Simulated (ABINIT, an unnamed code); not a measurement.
# CaZnC2O6 (R-3): one GW calculation in two programs, part 3 of 3

At matched settings, how closely do two programs agree for CaZnC2O6 (R-3)?

ABINIT 10.8.3 and the unnamed code; LDA and many-body steps on it, plane waves. Known limits of the many-body steps: not at the basis limit; d shell near the gap, gap tends to lie low; coarse k mesh.

So far. Step 6 (ABINIT, norm-conserving, contour deformation): Against G0W0 in ABINIT (2×2×2 mesh, 110 bands, screening to 114.3 eV, Godby-Needs plasmon pole), the gap moves by −0.050 eV. Step 7 (unnamed code, norm-conserving, Godby-Needs plasmon pole): Against G0W0 in ABINIT (2×2×2 mesh, 110 bands, screening to 114.3 eV, Godby-Needs plasmon pole), the gap moves by +0.085 eV.

### Step 8. The unnamed code, PAW, contour deformation

This step: G0W0 on LDA, plane waves, PAW.

input.yaml reads:

```yaml
crystal:
  lattice:
    - [2.4330149641, 1.4047018445, 5.4440392633]
    - [-2.4330149641, 1.4047018445, 5.4440392633]
    - [0.0, -2.809403689, 5.4440392633]
  atoms:
    - { symbol: Ca, position: [0.0, 0.0, 0.0] }
    - { symbol: Zn, position: [0.5, 0.5, 0.5] }
    - { symbol: C, position: [0.242541, 0.242541, 0.242541] }
    - { symbol: C, position: [0.757459, 0.757459, 0.757459] }
    - { symbol: O, position: [0.494747, 0.96409, 0.273567] }
    - { symbol: O, position: [0.96409, 0.273567, 0.494747] }
    - { symbol: O, position: [0.273567, 0.494747, 0.96409] }
    - { symbol: O, position: [0.505253, 0.03591, 0.726433] }
    - { symbol: O, position: [0.03591, 0.726433, 0.505253] }
    - { symbol: O, position: [0.726433, 0.505253, 0.03591] }
kpoints:
  mp_grid: { grid: [2, 2, 2] }
hamiltonian:
  xc: lda
scf:
  occupations: { method: fixed }
gw:
  n_empty_bands: 73
  ecut_chi: 114.29
  qp_bands: [v2, c2]
  qp_kpoints: [[0.5, 0.0, 0.0], [0.5, 0.5, 0.5], [0.0, 0.0, 0.0]]
  screening: { model: contour_deformation }
```

The run is started by

```bash
dft run input.yaml --threads 4 --pin off --max-ram 7372MiB --backend cpu --events-out ev --progress --plain --runs-dir out
```

Numbers of over 12 decimals in the logs are rounded to 6 here.

The log of the run:

```text
[...]
Crystal: 10 atoms, lattice volume = 111.635 Å³
Basis set: ecut = 420 eV, 2167 PW (Γ)
Bands: 43, of which v1, the nominal top of the filled ones, is band 33 counted from 1 (32 counted from 0)
Symmetry: 6 space group operations
[...]
k-points: 4 of 8
[...]
SCF iter   1: F=—  HF=-8840.122510 eV  |F-HF|=—  |Δ(HF+E_count)|=         —  Δρ=1.44e-2  dr2=1.96e-1  ethr=1.77e-3  ⟨swp⟩=4.8  Hψ=620  notcnv=0  defer=29
[...]
SCF iter   8: F=-8840.063502 eV  HF=-8840.063502 eV  |F-HF|=7.40e-10  |Δ(HF+E_count)|=   4.25e-8  Δρ=1.85e-6  dr2=4.77e-9  ethr=1.52e-10  ⟨swp⟩=13.0  Hψ=708  notcnv=0
SCF 1 converged in 8 iterations: F = -8840.063502 eV  dr2 = 4.77e-9
[...]
NSCF: frozen V_eff on 4 k-points
G₀W₀ screening: q 1/4
[... further progress lines ...]
[...]
SCF converged after 8 iterations
Free energy (F): -8840.063502 eV
[...]
Internal energy: -8840.063502 eV  (E = F + TS)
E sigma→0 (E₀):  -8840.063502 eV
Fermi energy:    4.785557 eV
[...]
--- Band table (eV) ---
  k-point 0: bands = [... 29 lower, 3.6175, 3.7787, 3.7787, 3.9939, 8.8633, 9.8413, 9.8685, 11.4788, ... 6 higher]
  k-point 1: bands = [... 29 lower, 3.2671, 3.9189, 4.2411, 4.7856, 9.8009, 10.1541, 11.2320, 11.2911, ... 6 higher]
  k-point 2: bands = [... 29 lower, 3.2125, 3.9560, 4.4234, 4.6155, 9.7771, 10.3032, 11.1247, 11.3510, ... 6 higher]
  k-point 3: bands = [... 29 lower, 3.6204, 3.6834, 3.7582, 3.7582, 8.5661, 9.4356, 11.4033, 11.4033, ... 6 higher]
--- G₀W₀: contour deformation, 5 samples at zero and on the imaginary axis and 1 off it, 8 q-points, 73 empty bands' worth ---
[...]
0    32      3.7787   -26.5878     5.0694   -20.9737  0.7658     3.2300     3.2341  root
     0    33      3.9939   -26.4446     5.3174   -20.4136  0.7677     3.2729     3.2804  root
     0    34      8.8633   -10.8146    -3.5687   -16.5872  0.8201    11.1155    11.0673  root
     0    35      9.8413   -11.4739    -3.5368   -17.4589  0.7961    12.3651    12.2895  root
     1    32      4.2411   -26.7300     5.2653   -20.8479  0.7689     3.6191     3.6243  root
     1    33      4.7856   -29.3913     5.4933   -23.1786  0.7719     4.0594     4.0661  root
     1    34      9.8009   -10.5581    -3.8136   -16.9288  0.8018    12.4420    12.3579  root
     1    35     10.1541   -11.8277    -3.7386   -18.0743  0.7971    12.7455    12.6621  root
     3    32      3.7582   -32.1489     5.3995   -25.8171  0.7728     2.8147     2.8258  root
     3    33      3.7582   -32.1489     5.3995   -25.8171  0.7728     2.8147     2.8258  root
     3    34      8.5661   -10.3281    -3.5434   -16.1333  0.8187    10.8784    10.8279  root
     3    35      9.4356    -8.6140    -3.9550   -14.9350  0.8153    11.8663    11.8017  root
```

Run time: 7.6 s. Hardware: 4 threads of Arm Neoverse N1, shared host; peak memory 0.46 GiB; 27 s of CPU time.

This step gave:

```yaml
g0w0_gap_on_the_points_computed: 6.762 eV
starting_gap_on_the_mesh: 3.781 eV
z_at_the_valence_top: 0.7719
z_at_the_conduction_bottom: 0.8187
k_of_the_valence_top: 0, 0, -0.5
k_of_the_conduction_bottom: -0.5, -0.5, -0.5
gap_by_the_linearised_equation: 6.819 eV
```

Against G0W0 in ABINIT (2×2×2 mesh, 110 bands, screening to 114.3 eV, contour deformation), the gap moves by +0.047 eV.

### Step 9. The unnamed code, norm-conserving, contour deformation

This step: G0W0 on LDA, plane waves, norm-conserving pseudopotentials.

Edit input.yaml of step 8 so:

```diff
@@ -20,2 +20,3 @@
   xc: lda
+  pseudopotentials: { kind: nc, accuracy: standard }
 scf:
@@ -28 +29,4 @@
   screening: { model: contour_deformation }
+  pair_densities: pseudo
+basis:
+  ecutwfc: 1006.82
```

The log of the run:

```text
[...]
Crystal: 10 atoms, lattice volume = 111.635 Å³
Basis set: ecut = 1006.82 eV, 8081 PW (Γ)
Bands: 47, of which v1, the nominal top of the filled ones, is band 37 counted from 1 (36 counted from 0)
Symmetry: 6 space group operations
[...]
k-points: 4 of 8
[...]
1    38     10.3527    -9.7572    -3.7045   -15.7719  0.8021    12.7293    12.6629  root
     1    39     10.7054   -10.7982    -3.6500   -16.6987  0.7973    13.0226    12.9559  root
     3    36      4.2897   -29.0656     5.1856   -22.8159  0.7775     3.2110     3.2257  root
     3    37      4.2897   -29.0656     5.1856   -22.8159  0.7775     3.2110     3.2257  root
     3    38      9.1335    -9.4255    -3.4820   -14.9522  0.8184    11.2184    11.1781  root
     3    39      9.9933    -7.9287    -3.8642   -13.9378  0.8154    12.1898    12.1381  root
[key lines of the parts left out:]
SCF converged after 9 iterations
Free energy (F): -9766.443928 eV
Fermi energy:    5.337057 eV
```

It took 18 s on 4 threads; peak memory 0.76 GiB; 67 s of CPU time.

Numbers from this step:

```
G0W0 gap on the points computed : 6.776 eV
starting gap on the mesh        : 3.796 eV
k of the valence top            : 0, 0, -0.5
k of the conduction bottom      : -0.5, -0.5, -0.5
gap by the linearised equation  : 6.827 eV
```

Against G0W0 in ABINIT (2×2×2 mesh, 110 bands, screening to 114.3 eV, contour deformation), the gap moves by +0.061 eV.

### Step 10. The runs together

Times are wall times on the hardware named with each run, good to a factor of about two. A run's time includes the screening step that it read.

```
                                              run   mesh  bands  screening cutoff (eV)  DFT gap (eV)  gap on the mesh (eV)  direct (eV)  ε∞ used     time
ABINIT, norm-conserving, Godby-Needs plasmon pole  2×2×2    110                  114.3         3.804                 6.765        7.840     2.95        -
     ABINIT, norm-conserving, contour deformation  2×2×2    110                  114.3         3.804                 6.715        7.764     2.97        -
unnamed code, norm-conserving, Godby-Needs plasmon pole  2×2×2    110                 114.29         3.796                 6.850            -     3.06     18 s
                unnamed, PAW, contour deformation  2×2×2    106                 114.29         3.781                 6.762            -     3.08    7.6 s
    unnamed, norm-conserving, contour deformation  2×2×2    110                 114.29         3.796                 6.776            -     3.06     18 s
```

### Step 11. What came out

| Property | Result |
| --- | --- |
| ABINIT, norm-conserving, Godby-Needs plasmon pole | 6.765 eV |
| ABINIT, norm-conserving, contour deformation | 6.715 eV |
| unnamed code, norm-conserving, Godby-Needs plasmon pole | 6.850 eV |
| unnamed code, PAW, contour deformation | 6.762 eV |
| unnamed code, norm-conserving, contour deformation | 6.776 eV |
| known limits | not at the basis limit; d shell near the gap, gap tends to lie low; coarse k mesh |

unnamed code, norm-conserving, Godby-Needs plasmon pole lies +0.085 eV from ABINIT, norm-conserving, Godby-Needs plasmon pole; the starts differ by −0.008 eV and the shifts by +0.093 eV. The unnamed code solves the quasiparticle equation for its root while ABINIT linearises it; linearised, the unnamed code gives 6.874 eV, +0.109 eV from ABINIT. The unnamed code, PAW, contour deformation lies +0.047 eV from ABINIT, norm-conserving, contour deformation; the starts differ by −0.024 eV and the shifts by +0.070 eV. The unnamed code solves the quasiparticle equation for its root while ABINIT linearises it; linearised, the unnamed code gives 6.819 eV, +0.104 eV from ABINIT. The unnamed code, norm-conserving, contour deformation lies +0.061 eV from ABINIT, norm-conserving, contour deformation; the starts differ by −0.008 eV and the shifts by +0.068 eV. The unnamed code solves the quasiparticle equation for its root while ABINIT linearises it; linearised, the unnamed code gives 6.827 eV, +0.112 eV from ABINIT. Rows with PAW differ in potentials and in the treatment of core-valence exchange; only pairs with norm-conserving files and the same frequency model test the programs themselves. The unnamed code builds its density on the GW mesh itself and its time holds the whole chain; ABINIT read a density from a denser mesh. Bands and cutoff are finite, so the gap is not at the basis limit. The miss can reach some tenths of an eV and take either sign; the mesh is an error of its own. In the G0W0 runs levels were corrected at 3 k points alone, so a gap called «on the mesh» is the least over those, and an edge elsewhere would be missed. The 2×2×2 mesh is coarse for this cell (its supercell is 12 Å along the shortest edge). The RPA ε∞ on it, from the LDA start, is 2.48 and 3.36; such meshes misread the long-range screening, most where the gap is narrow. A d shell, filled or nearly so, lies near the gap. One-shot GW converges very slowly in bands there, not always from below, and on a semilocal start the gap tends to come out low; starts rich in exact exchange can overshoot instead.

[Paths, hosts, dates, memory and timing lines, banners, echoed tables and standing remarks are left out of the program output.]

[Logs are printed without paths, hosts, clocks, repeated set-up lines and the standing remarks that a program may print on its own settings, such as how far it seeks lower states.]

[Runs of the session that timed out or met a known fault of the program may be left out.]

[Hosts, paths, dates, database ids (printed as entryN), source tags and the programs' standing remarks are cut or masked in the printed files.]

[G0W0 gaps are taken among the corrected bands and points alone; a level outside them can change the order at an edge.]

[Where the unnamed code stands beside ABINIT at settings called matched, ABINIT's density can come from a denser mesh and the files from another edition; pairs whose starting gaps differed by over 0.03 eV were left out, so agreement reads better than it is.]
